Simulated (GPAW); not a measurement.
# How little is enough? Convergence of the optics of GaN

Aim: the k-mesh of the sum at mesh points that the static response and the spectrum of GaN need.

Main program and level: GPAW 26.7.0; DFT, PBE, plane-wave PAW (GPAW data sets), scalar-relativistic, RPA, optical limit.

### 1. The starting structure

It takes space group F-43m (No. 216, cubic). The conventional cell has a = 4.507 Å, b = 4.507 Å, c = 4.507 Å, α = 90.00°, β = 90.00°, γ = 90.00°. Nearest to Ga lie 4 N at 1.95 Å. Nearest to N lie 4 Ga at 1.95 Å. Farther neighbours and most contacts between anions are not listed.

### 2. Ground state

First the ground state: is it a metal or has it a gap?

Input file gs.py:

```python
from ase import Atoms
from ase.dft.bandgap import bandgap
from gpaw import GPAW, PW, FermiDirac

atoms = Atoms(['Ga', 'N'],
              cell=[[0.000000000000, 2.253500607500, 2.253500607500],
                    [2.253500607500, 0.000000000000, 2.253500607500],
                    [2.253500607500, 2.253500607500, 0.000000000000]],
              scaled_positions=[[0.000000000000, 0.000000000000, 0.000000000000],
                                [0.250000000000, 0.250000000000, 0.250000000000]],
              pbc=[True, True, True])
atoms.calc = GPAW(mode=PW(550), xc='PBE', kpts={'size': (9, 9, 9), 'gamma': True},
                  occupations=FermiDirac(0.05), maxiter=150, txt='gs.txt')
print('energy (eV)', atoms.get_potential_energy())
print('Fermi level (eV)', atoms.calc.get_fermi_level())
print('valence electrons', atoms.calc.get_number_of_electrons())
print('gap (eV)', bandgap(atoms.calc, output=None)[0])
print('direct gap (eV)', bandgap(atoms.calc, direct=True, output=None)[0])
atoms.calc.write('gs.gpw')
```

Command:

```sh
$ OMP_NUM_THREADS=1 python gs.py
```

Numbers of over 12 decimals in the logs are rounded to 6 here.

Output:

```text
__  _  _
 | _ |_)|_||  |
 |__||  | ||/\| - 26.7.0

Versions:
  Python: 3.12.14
  ASE:    3.29.0
  Numpy:  2.5.5
  Scipy:  1.18.1
  Libxc:  7.0.0

Input parameters:
  mode=PW(ecut=550.0),
  kpts=MonkhorstPack(size=(9, 9, 9), gamma=True),
  maxiter=150,
  occupations=Occupations(name='fermi-dirac', width=0.05, fixmagmom=False),
  xc=XC(name='PBE')

Diagonalizing LCAO Hamiltonian
Converting LCAO to pw mode

           N
[...]
|          1 |         6.430 |     2.000 |
|          2 |         6.430 |     2.000 |
[...]
|          6 |        16.803 |     0.000 |
|          7 |        16.803 |     0.000 |

Gap: 1.764 eV
Transition (v -> c):
  (s=0, k=0, n=3, [0.00, 0.00, 0.00]) -> (s=0, k=0, n=4, [0.00, 0.00, 0.00])
No difference between direct/indirect transitions

--- standard output ---
energy (eV) -11.761734
Fermi level (eV) 7.334894
valence electrons 8.0
gap (eV) 1.763549
direct gap (eV) 1.763549
[key lines of the parts left out:]
Converged in 8 steps
Free energy:     -11.761734
dipole moment: (-12.581587, -12.581587, -12.581587)  # |e|*Ang
```

Run time: 5.7 s. Hardware: 1 thread of Arm Neoverse V1, shared host; peak memory 0.12 GiB.

There is a gap, 1.76 eV on this mesh (points off the mesh can give less), so no carriers' term is needed.

### 3. Bands for the response

The response needs many more empty bands than the density does.

Input file nscf.py:

```python
from ase.dft.bandgap import bandgap
from gpaw import GPAW, FermiDirac

calc = GPAW('gs.gpw').fixed_density(kpts={'size': (16, 16, 16), 'gamma': True}, nbands=26, convergence={'bands': 20},
                                    occupations=FermiDirac(0.001), txt='nscf.txt')
print('gap (eV)', bandgap(calc, output=None)[0])
print('direct gap (eV)', bandgap(calc, direct=True, output=None)[0])
print('top band over the Fermi level (eV)', min(calc.get_eigenvalues(kpt=k)[19] for k in range(len(calc.get_ibz_k_points()))) - calc.get_fermi_level())
calc.write('full.gpw', mode='all')
```

Command:

```sh
$ OMP_NUM_THREADS=1 python nscf.py
```

Output:

```text
Diagonalizing LCAO Hamiltonian
Converting LCAO to pw mode
convergence criteria:
- Maximum integral of absolute [eigenst]ate change: 4e-08 eV^2 / valence electron
maximum number of iterations: 150

SCF iterations
|iter     |      energy | eigst |  dens |
|iter:   1||             | +3.26 |       |
|iter:   2||             | +1.28 |       |
|iter:   3||             | -1.49 |       |
|iter:   4||             | -3.52 |       |
|iter:   5||             | -5.84 |       |
|iter:   6||             | -7.09 |       |
|iter:   7||             | -8.04c|       |
SCF steps: 7
  __  _  _
 | _ |_)|_||  |
 |__||  | ||/\| - 26.7.0

Versions:
  Python: 3.12.14
  ASE:    3.29.0
  Numpy:  2.5.5
  Scipy:  1.18.1
  Libxc:  7.0.0

Input parameters:
  mode=PW(ecut=550.0),
  convergence={'bands': 20},
  gpts=array([18, 18, 18]),
  kpts=MonkhorstPack(size=(16, 16, 16), gamma=True),
  maxiter=150,
  nbands=26,
  occupations=Occupations(name='fermi-dirac', width=0.001, fixmagmom=False),
  parallel={},
  xc=XC(name='PBE')

--- standard output ---
gap (eV) 1.763549
direct gap (eV) 1.763549
top band over the Fermi level (eV) 32.142831
```

The job ended after 40 s (1 thread; peak memory 0.19 GiB).

### 4. Dielectric function, RPA

Transitions between filled and empty bands, summed over the zone, give the optical response, so mesh, band count and broadening shape it.

The induced potential is part of this response.

Input file df.py:

```python
from gpaw.response.df import DielectricFunction

df = DielectricFunction('full.gpw', frequencies={'type': 'nonlinear', 'domega0': 0.03, 'omega2': 8},
                        ecut=70,
                        eta=0.12,
                        nbands=20,
                        txt='df.txt')
for direction in ['x']:
    df.get_dielectric_function(xc='RPA', direction=direction, filename=f'df_{direction}.csv')
```

Command:

```sh
$ OMP_NUM_THREADS=1 python df.py
```

Output:

```text
Using integrator: PointIntegrator
NonLinearFrequencyDescriptor(from 0.000 to 54.352 eV, 476 points)
Nonperiodic BCs:  [False False False]
Using integrator: PointIntegrator
NonLinearFrequencyDescriptor(from 0.000 to 54.352 eV, 476 points)
Nonperiodic BCs:  [False False False]

Calculating chi0 body with:
    Ground state adapter containing:
    Number of spins: 1
    Number of kpoints: 4096
    Number of irreducible kpoints: 145
    Number of completely occupied states: 4
    Number of partially occupied states: 4

    Linear response parametrization:
    q_c: [0.0, 0.0, 0.0]
[...]
Calculating chi0 optical extensions with:
    Ground state adapter containing:
    Number of spins: 1
    Number of kpoints: 4096
    Number of irreducible kpoints: 145
    Number of completely occupied states: 4
    Number of partially occupied states: 4

    Linear response parametrization:
    Number of frequency points: 476
    Planewave cutoff: 70.0
    Number of bands: 20
    Number of planewaves: 27
    Broadening (eta): 0.12
Integrating chi0 head and wings.

Symmetries of q_c:
    Direct symmetries (Uq -> q): 24
    Indirect symmetries (TUq -> q): 24
In total 48 allowed symmetries.

145 groups of equivalent kpoints. 96.4599609375% reduction.

Integral kind: spectral function wings
```

It took 6.8 s on 1 thread; peak memory 0.21 GiB.

The Im ε, E ∥ x has structure finer than the step of the table below, so its rows give means over 0.5 eV, whole bins alone (the curve runs from 0 to 14.0 eV). Peaks (eV: height): 6.55: 7.90, 7.32: 8.21, 9.22: 5.85, 11.79: 5.76.

Values under the direct gap are tails of Lorentzian lines. Table of Im ε, E ∥ x by photon energy; means over each step:

```tsv
photon energy (eV)	Im ε, E ∥ x
0.5	0.0225
1.0	0.0573
1.5	0.234
2.0	0.734
2.5	1.26
3.0	1.74
3.5	1.50
4.0	2.18
4.5	2.22
5.0	2.85
5.5	3.74
6.0	5.57
6.5	7.06
7.0	7.25
7.5	7.65
8.0	5.25
8.5	3.62
9.0	4.81
9.5	5.60
10.0	5.03
10.5	4.11
11.0	3.90
11.5	5.01
12.0	5.20
12.5	4.17
13.0	2.99
13.5	2.51
```

### 5. K-mesh of the sum at mesh points

A plain sum over mesh points converges slowly, because sharp features of the joint density of states are sampled at few places.

df.py is that of step 4.

Each run of this series follows a band step on its own mesh, and only the first axis is run.

```tsv
k-mesh of the sum at mesh points	electronic dielectric constant ε∞, mean over x, y and z (by symmetry where fewer were run)	against the last (%)	curve against the last (%)	time	memory (GiB)
6×6×6	6.646	+17.80	35.0	8 s	0.2
8×8×8	5.946	+5.39	21.6	12 s	0.2
9×9×9	5.821	+3.17	17.4	14 s	0.2
11×11×11	5.71	+1.20	12.0	20 s	0.21
13×13×13	5.669	+0.49	10.3	28 s	0.21
16×16×16	5.649	+0.12	6.5	47 s	0.21
18×18×18	5.645	+0.05	6.4	62 s	0.22
21×21×21	5.642	+0.00	0.0	87 s	0.22
```

The curve's departure is the area between Im ε of a run and of the last, over the area under the last, as far as both reach. Times are for 1 thread of Arm Neoverse V1, shared host, the bands' step included.

The Im ε has structure finer than the step of the table below, so its rows give means over 0.5 eV, whole bins alone (the curve runs from 0 to 14.0 eV). Peaks (eV: height): 6×6×6 1.77: 8.38, 3.68: 9.06, 5.27: 10.3, 6.49: 9.39, 6.87: 11.2, 9.42: 6.97, 11.48: 7.26; 13×13×13 2.43: 2.21, 3.64: 2.63, 5.51: 4.49, 6.12: 7.35, 7.21: 8.35, 9.62: 5.80, 11.87: 5.34; 21×21×21 7.44: 8.24, 9.22: 5.78, 11.71: 5.57.

The runs together. Table of Im ε by photon energy; means over each step:

```tsv
photon energy (eV)	6×6×6	13×13×13	21×21×21
0.5	0.0688	0.0239	0.0220
1.0	0.241	0.0635	0.0545
1.5	2.50	0.333	0.179
2.0	3.08	0.585	0.783
2.5	0.400	1.51	1.35
3.0	0.479	1.33	1.47
3.5	4.08	2.12	1.81
4.0	2.24	1.64	2.02
4.5	1.52	2.47	2.23
5.0	3.84	2.70	2.77
5.5	5.95	3.88	3.94
6.0	3.08	5.81	5.41
6.5	7.54	6.64	7.02
7.0	10.5	7.78	7.41
7.5	6.64	6.78	7.46
8.0	3.14	6.02	5.43
8.5	2.39	3.22	3.51
9.0	5.23	4.88	4.88
9.5	6.31	5.63	5.58
10.0	5.18	5.15	5.13
10.5	3.81	3.86	3.96
11.0	4.05	4.09	3.94
11.5	5.99	4.96	5.08
12.0	4.22	5.26	5.16
12.5	4.07	3.97	4.07
13.0	3.58	3.19	3.14
13.5	2.48	2.49	2.41
```

From 13×13×13 on, the result stays within 1 % of the last run, at 32 % of its time. The curve still moves by 6 % between the last two runs.

### 6. Summary of results

```yaml
k_mesh_of_the_sum_at_mesh_points: 13×13×13 (5.669, 28 s)
```

Settings that hold the static response within 1 %: k-mesh of the sum at mesh points: 13×13×13. The cheapest run is off by 17.8 %. The other settings weren't varied here. Convergence concerns the numerics only. Excitons and phonon-assisted transitions are missing; PBE gaps are as a rule too small, which pulls the onset down and ε∞ up. The sum runs over mesh points, so small or evenly spaced maxima can still be ripples of the mesh.

[Machine, clock and banner lines and Python warnings are left out of the logs.]

[Logs are printed without paths, hosts, clocks, repeated set-up lines and the standing remarks that a program may print on its own settings, such as how far it seeks lower states.]

[Hosts, paths, dates, database ids (printed as entryN), source tags and the programs' standing remarks are cut or masked in the printed files.]
